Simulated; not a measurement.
# Charge state −1 of Sr_Al in Al2O3 (R-3c), part 2 of 2

Wanted: the geometry of Sr_Al at charge −1 in Al2O3 (R-3c), and the states that it brings. We take a cell of 80 host atoms with 1 Al taken out and 1 Sr put in.

Plane-wave PAW DFT, PBEsol; relaxation and single points of a defect supercell at fixed charge in a uniform background.

So far: Set-up; Relaxation, PBEsol.

## (3) Single point on the relaxed structure

Level of this step: plane-wave PAW DFT, PBEsol; single point of a charged defect supercell on the structure relaxed with PBEsol; PAW set soft_1.

The relaxed structure is kept and the sampling changed to a 2×2×2 shifted mesh. This run also reports how far each state near the gap is spread.

The sampling is now a 2×2×2 shifted mesh.

The input, qm1.point/input.yaml:

```yaml
crystal:
  checkpoint: "../qm1.relax.run"
  host: checkpoint
total_charge: -1
basis:
  ecutwfc: 420
  xc_grid: 2
hamiltonian:
  xc: pbesol
  pseudopotentials: { kind: paw, paw: { folder: soft_1 }, xc_functional: pbe }
kpoints:
  mp_grid: { grid: [2, 2, 2], shift: [0.5, 0.5, 0.5] }
scf:
  occupations: { method: fermi_dirac, width: 0.01 }
  max_iter: 100
output:
  forces: true
  eigenvalues: true
  charged_corrections:
    epsilon: [3.29, 3.29, 3.26]
    static_epsilon: [9.66, 9.66, 11.75]
    defect_position: [0.426023, 0.426023, 0.426023]
  eigenstates: { localisation: true }
  populations: true
  band_densities: [{ bands: [v1, v1] }, { bands: [c1, c1] }]
  write_density: true
  write_potential: true
  volumetric_format: npy
  elf: true
checkpoint:
  read: "../qm1.relax.run"
  write: "../qm1.point.run"
  compress: false
  write_wavefunctions: false
  write_every: 100000
```

Run with:

```bash
> dft run input.yaml --threads 4 --pin off --max-ram 7536MiB --backend cpu --events-out ev --progress --plain --runs-dir out
```

Numbers of over 12 decimals in the logs are rounded to 6 here.

Log:

```text
[...]
crystal.checkpoint: the structure is that of <dir>, a `relax` run, at its step 6: its result, under pbesol at a charge of -1 e; 80 atoms read, 0 with a starting moment; crystal.structure_sha256 for this input is
[...]
Crystal: 80 atoms, lattice volume = 684.717 Å³
Basis set: ecut = 420 eV, 13355 PW (Γ), exchange–correlation on 144×144×144 points (8 copies of the dense FFT grid, shifted against one another)
Bands: 276, of which v1, the nominal top of the filled ones, is band 196 counted from 1 (195 counted from 0)
Symmetry: 1 space group operations
[...]
k-points: 4 of 8 (time reversal used)
[...]
Stability of the state it starts from, as read at its close in the unpolarized treatment: not read negative (Ritz values of 1 − χ₀K, real part plus size of imaginary part, from 1.1 to 1.8, by its mixing steps under no symmetry)
[...]
iter 1 solved again at ethr=9.29e-7 eV; its pass at ethr=3.10e-3 eV (dr2=3.64e-3 eV) is discarded
[...]
SCF iter   6: F=-46784.128674 eV  HF=-46784.128674 eV  |F-HF|=2.43e-9  |Δ(HF+E_count)|=   6.18e-8  Δρ=1.20e-6  dr2=7.22e-9  ethr=2.55e-11  ⟨swp⟩=7.0  Hψ=6761  notcnv=0
SCF 1 converged in 6 iterations: F = -46784.128674 eV  dr2 = 7.22e-9
[...]
SCF converged after 6 iterations
Free energy (F): -46784.128674 eV
[...]
Internal energy: -46784.128674 eV  (E = F + TS)
E sigma→0 (E₀):  -46784.128674 eV
Fermi energy:    11.353594 eV
[...]
--- Forces (eV/Å), atoms counted from 1 ---
  atom   1  Al     0.00009175     0.00007937     0.00037892
  atom   2  Sr    -0.00015486     0.00091527     0.02517882
  [... 15 atoms left out ...]
  atom  18  O     -0.00810006     0.00324832     0.00624181
  [... 1 atom left out ...]
  atom  20  O     -0.01242198     0.01443656    -0.02197047
  [... 4 atoms left out ...]
  atom  25  O      0.00656583     0.00582195     0.00582476
  atom  26  O      0.01871549     0.00444578    -0.02137162
  [... 6 atoms left out ...]
  atom  33  Al    -0.00032059     0.00080598     0.00276367
  [... 13 atoms left out ...]
  atom  47  O      0.00144346    -0.00892192     0.00612362
  [... 1 atom left out ...]
  atom  49  O     -0.00584896    -0.01813205    -0.02167379
  [... 3 atoms left out ...]
  atom  53  Al    -0.00033174    -0.00016431     0.00299709
  [... 27 atoms left out ...]
  max |Σ_I F_I| component: 1.60e-5 eV/Å
[...]
F Makov-Payne    = n/a  (the rows are of the electrons' constant alone; dft place-levels tells what screens the charge)
[...]
--- Band table (eV) ---
[...]
[... further k-points left out ...]
--- Löwdin populations: 80 sites ---
  site symbol       q [e]
     0     Al      1.8044
     1     Sr      8.0390
  [... 15 atoms left out ...]
    17      O      6.8443
  [... 1 atom left out ...]
    19      O      6.8988
  [... 4 atoms left out ...]
    24      O      6.8443
    25      O      6.8987
  [... 6 atoms left out ...]
    32     Al      1.7935
  [... 13 atoms left out ...]
    46      O      6.8443
  [... 1 atom left out ...]
    48      O      6.8988
  [... 3 atoms left out ...]
    52     Al      1.7935
  [... 27 atoms left out ...]
  spilling = 0.008465 (of n_electrons = 392.000000)
--- Band densities, each state counted as filled ---
  window                                       electrons  max residual (eV)  cut levels
  bands: [v1, v1]                               2.000000             1.4e-9           0
  bands: [c1, c1]                               2.000000             8.6e-5           0
```

Elapsed: 79 s, on 4 threads of Arm Neoverse V1, shared host; peak memory 3.6 GiB; 4.8 min of CPU time.

In the SCF lines HF is the Harris–Foulkes energy and dr2 the Hartree energy of the density residual, in eV; the loop may stop once dr2 is under the threshold and the program's other checks hold. Hψ counts applications of the Hamiltonian.

Under PBEsol at a 2×2×2 shifted mesh the largest force component on this structure is 0.03 eV/Å.

States next to the filling edge at the first k-point, on the run's own zero (eigenstates.tsv). The participation number counts the atoms that a state is spread over, of 80; bands count from 0.

```
spin  band  energy (eV)  occupation  participation  largest share on  share
both   190        7.747        2.00           17.8               O20   0.12
both   191        7.782        2.00           23.0               O18   0.10
both   192        7.830        2.00           14.3               O18   0.14
both   193        7.931        2.00           13.7               O18   0.14
both   194        8.515        2.00            9.9               O26   0.16
both   195        8.544        2.00           10.4               O20   0.15
both   196       14.162        0.00           77.3               O38   0.02
both   197       15.628        0.00           77.2               O16   0.02
both   198       16.392        0.00           34.4               Sr2   0.11
both   199       16.493        0.00           19.2               Sr2   0.19
both   200       16.513        0.00           15.6               Sr2   0.22
```

Under PBEsol at the first k-point of a 2×2×2 shifted mesh, the highest filled state is spread over 10 of 80 atoms, and the lowest empty one, 5.62 eV above it, is spread over 77 of 80 atoms.

Valence electrons by atom (Löwdin), nearest atoms first, with the excess over far atoms of the same element, which can also hold differences between inequivalent host sites (the log counts sites from 0):

```
atom  distance from the centre (Å)  electrons  excess
 Sr2                          0.48      8.039       -
 O18                          2.10      6.844   0.065
 O47                          2.10      6.844   0.065
 O25                          2.10      6.844   0.065
 O49                          2.27      6.899   0.120
 O20                          2.27      6.899   0.120
 O26                          2.28      6.899   0.120
 Al1                          2.54      1.804   0.054
```

Smooth density of the highest filled band in the ac plane at fractional y = 0.426, through the centre, with atoms of Sr and O and Al within 0.45 Å of it.

Ten steps, logarithmic in the rise over the least value, from '0' (0.00 Å⁻³) to '9' (0.17 Å⁻³), each cell a mean:
```
00000000000000000000000000000
00000000000000000000000000000
00000001100000000000000000000
00012210000000000000000000000
00035542000000000000000000000
00036875100011000000000000000
00014786331012300000000000011
01001458975201310000000000000
00000027996410110000000000000
00000014676420000000000000000
00000001233332000000000000000
00000000002565200000000000000
00000000002566410000000000000
00000101100115753110011000000
00000000110015775210001000000
00000000000002564211000000000
00000000000011112100000000000
00000000000013431000000000000
00000000000002553100011000000
00000000000012452100023200000
00000000000001454100012310000
00000000000000133200000000000
00000000000000001100000000000
00000000000000000000000000000
```
Columns run along a (10.3 Å), rows up along c (10.3 Å). Atoms in or near the plane, at fractional coordinates: Sr at (0.44, 0.44), O at (0.03, 0.22), O at (0.28, 0.13), Al at (0.42, 0.93), O at (0.02, 0.72), O at (0.23, 0.67), Al at (0.93, 0.43), O at (0.53, 0.21), O at (0.77, 0.13), Al at (0.92, 0.93), O at (0.53, 0.71), O at (0.78, 0.62).

Smooth density of the lowest empty band in the ac plane at fractional y = 0.426, through the centre, with atoms of Sr and O and Al within 0.45 Å of it.

Ten steps, logarithmic in the rise over the least value, from '0' (0.02 × 1e-2 Å⁻³) to '9' (2.24 × 1e-2 Å⁻³), each cell a mean:
```
65454322455556665442113565556
54334321245555665443101355445
54323332246666665445422145555
55321233445667776555654334555
44420013455545666655666554333
32320243355425535655555665235
85121377435537984454234455347
87323257734544897354268734425
34234424541454366345459973442
43345542120245543356645873355
55455554203324666566665332456
65544444323553456665556655566
65443222333455435654224676566
65433211134434632554222466556
66543322224443331355432257655
66654443334443101356654446666
56655554444321112345666555444
53555433444312312444445565236
97344213334325763243134355448
88534337852323786233168844435
35335426885132366334348983443
43345543575134311134534773355
65555554333355543334554332456
65555444554566654443345555566
```
Columns run along a (10.3 Å), rows up along c (10.3 Å). Atoms in or near the plane, at fractional coordinates: Sr at (0.44, 0.44), O at (0.03, 0.22), O at (0.28, 0.13), Al at (0.42, 0.93), O at (0.02, 0.72), O at (0.23, 0.67), Al at (0.93, 0.43), O at (0.53, 0.21), O at (0.77, 0.13), Al at (0.92, 0.93), O at (0.53, 0.71), O at (0.78, 0.62).

Electrostatic potential energy in the ac plane at fractional y = 0.426, through the centre, with atoms of Sr and O and Al within 0.45 Å of it. With pseudopotentials it is smooth inside the atoms' cores, unlike the true potential.

Ten even steps from '_' (-26 eV) to '@' (14 eV), each cell a mean:
```
%%@@@@@@@@@@@@@@%%**++%%%%++**@@@@@@@@@@@@@@@@##++**%%**++
**%%@@@@@@@@%%%%%%##++%%@@%%++##@@@@@@@@@@%%%%%%****@@@@**
++##@@@@@@%%%%##%%%%##++##%%++++%%@@@@@@%%%%##%%%%++**%%##
++##@@@@@@%%##****##%%##**++++**%%@@@@@@%%****##%%%%**++++
##%%@@@@@@@@##**++**%%%%%%######%%@@@@@@%%**++++##%%%%%%##
**%%@@@@@@%%********##%%%%**++%%@@@@@@@@@@##**++**##%%**==
__==%%@@@@**..__==##%%%%%%--__::##@@@@@@@@##****##%%%%**..
....**%%@@%%--____**%%@@@@##..__--%%@@@@@@==..::##%%@@@@++
##**##%%%%@@%%++--**%%@@@@@@%%++++##%%%%@@**..__::%%@@@@@@
@@@@@@%%%%%%@@@@%%%%%%%%%%@@@@@@@@%%%%%%@@@@**::::##@@@@@@
@@@@@@@@@@@@@@@@@@##**====**%%@@@@@@@@@@@@@@@@##**##%%@@@@
@@@@@@@@@@@@@@@@@@##--______==%%@@@@@@@@@@@@%%##++++++**%%
%%@@@@@@@@@@@@@@@@%%==________==%%@@@@@@@@@@@@%%++**%%**++
++%%@@@@@@@@%%%%@@@@##--________**%%@@@@@@%%%%%%**++@@@@##
++##@@@@@@@@%%##%%%%%%##==______++%%@@@@%%%%%%%%%%****%%##
++##%%@@@@%%##****##%%@@%%**++++**%%%%%%%%######%%%%**++++
##%%%%@@@@@@##++++++##%%@@@@%%%%%%%%@@@@%%##++++##%%%%%%##
++%%@@@@@@@@%%##++++**%%%%##**%%@@@@@@@@@@%%**++**##%%##==
__--%%@@@@@@%%****####%%%%==__::##@@@@@@@@##****####%%##..
....++%%@@@@##::..==%%@@@@##..__::%%@@@@@@==__::##%%@@@@**
%%**##%%%%@@%%==____++@@@@@@##==--##%%@@@@**..__::%%@@@@@@
@@@@@@%%%%%%@@%%++::++@@@@@@@@@@@@%%%%%%@@@@##----##@@@@@@
@@@@@@@@@@@@@@@@%%##**##%%@@@@@@@@@@@@@@@@@@@@%%####%%@@@@
@@@@@@@@@@@@@@@@%%**++++++##@@@@@@@@@@@@@@@@%%##++++++**%%
```
Columns run along a (10.3 Å; values clipped at the 3rd and 97th percentile), rows up along c (10.3 Å). Atoms in or near the plane, at fractional coordinates: Sr at (0.44, 0.44), O at (0.03, 0.22), O at (0.28, 0.13), Al at (0.42, 0.93), O at (0.02, 0.72), O at (0.23, 0.67), Al at (0.93, 0.43), O at (0.53, 0.21), O at (0.77, 0.13), Al at (0.92, 0.93), O at (0.53, 0.71), O at (0.78, 0.62).

From the caveats of place-levels on the PBEsol run of this state at a 2×2×2 shifted mesh, each cut to its opening words:

- charge −1: it parts from the run at its places by a charge that spreads by about 2.1 Å along one vector (1.4 Å or more is wide), by its potential at epsilon [3.29, 3.29, [...]
- charge −1: its alignment with the host at atomic sites is doubtful: the mean over the far sites moves by -0.1091 eV from their farther parts to their nearer, more than [...]
- charge −1: its displacements don't fall off away from the defect: farther atoms stand 0.024 Å off the host's places

## (4) Results

```
charge                                                                 : −1
total moment                                                           : none, the run has no spin polarisation
energy gained in the first finished relaxation of this state as set up : 10.98 eV, from the randomly displaced start
largest displacement from the ideal sites                              : 0.48 Å
neighbours of Sr2                                                      : O 2.14, O 2.14, O 2.14, O 2.45, O 2.45, O 2.45 Å
move of Sr2 off its site                                               : 0.48 Å
highest filled state at the first k-point                              : spread over 10 of 80 atoms
lowest empty state at the first k-point                                : 5.62 eV above it, spread over 77 of 80 atoms
```

In words: At charge −1 the cell relaxes by 10.98 eV from its start (a figure that depends in part on that start) in its first finished relaxation; after the last one (PBEsol) atoms stand up to 0.48 Å from the ideal sites; at the first k-point the highest filled state is spread over 10 of 80 atoms and the lowest empty one lies 5.62 eV above it. place-levels (PBEsol) holds charge −1 at 0 μB, and puts (0/−1) at 0.89 eV above the valence top, with a gap of 6.04 eV. The energy fell by 10.983 eV from the randomly displaced start; against the sites as typed, Sr2 ends farthest off, by 0.48 Å, once the mean shift is taken out. Against a neutral run at the same places, place-levels reads the difference in charge as wide (2.10 Å where it is widest against the cell, wide from 1.36 Å); the carrier so read can be that of either run. Keep in mind: PBEsol makes the gap too small and tends to spread out bound carriers.

[Logs are printed without paths, hosts, clocks, repeated set-up lines and the standing remarks that a program may print on its own settings, such as how far it seeks lower states.]

[Hosts, paths, dates, database ids (printed as entryN), source tags and the programs' standing remarks are cut or masked in the printed files.]

[A defect's name tells the site on which it was built; relaxed atoms can leave that site.]

[For some hosts the program warned that the k-mesh of the response run may be too coarse for force constants and the static dielectric constant; such warnings are not shown here.]
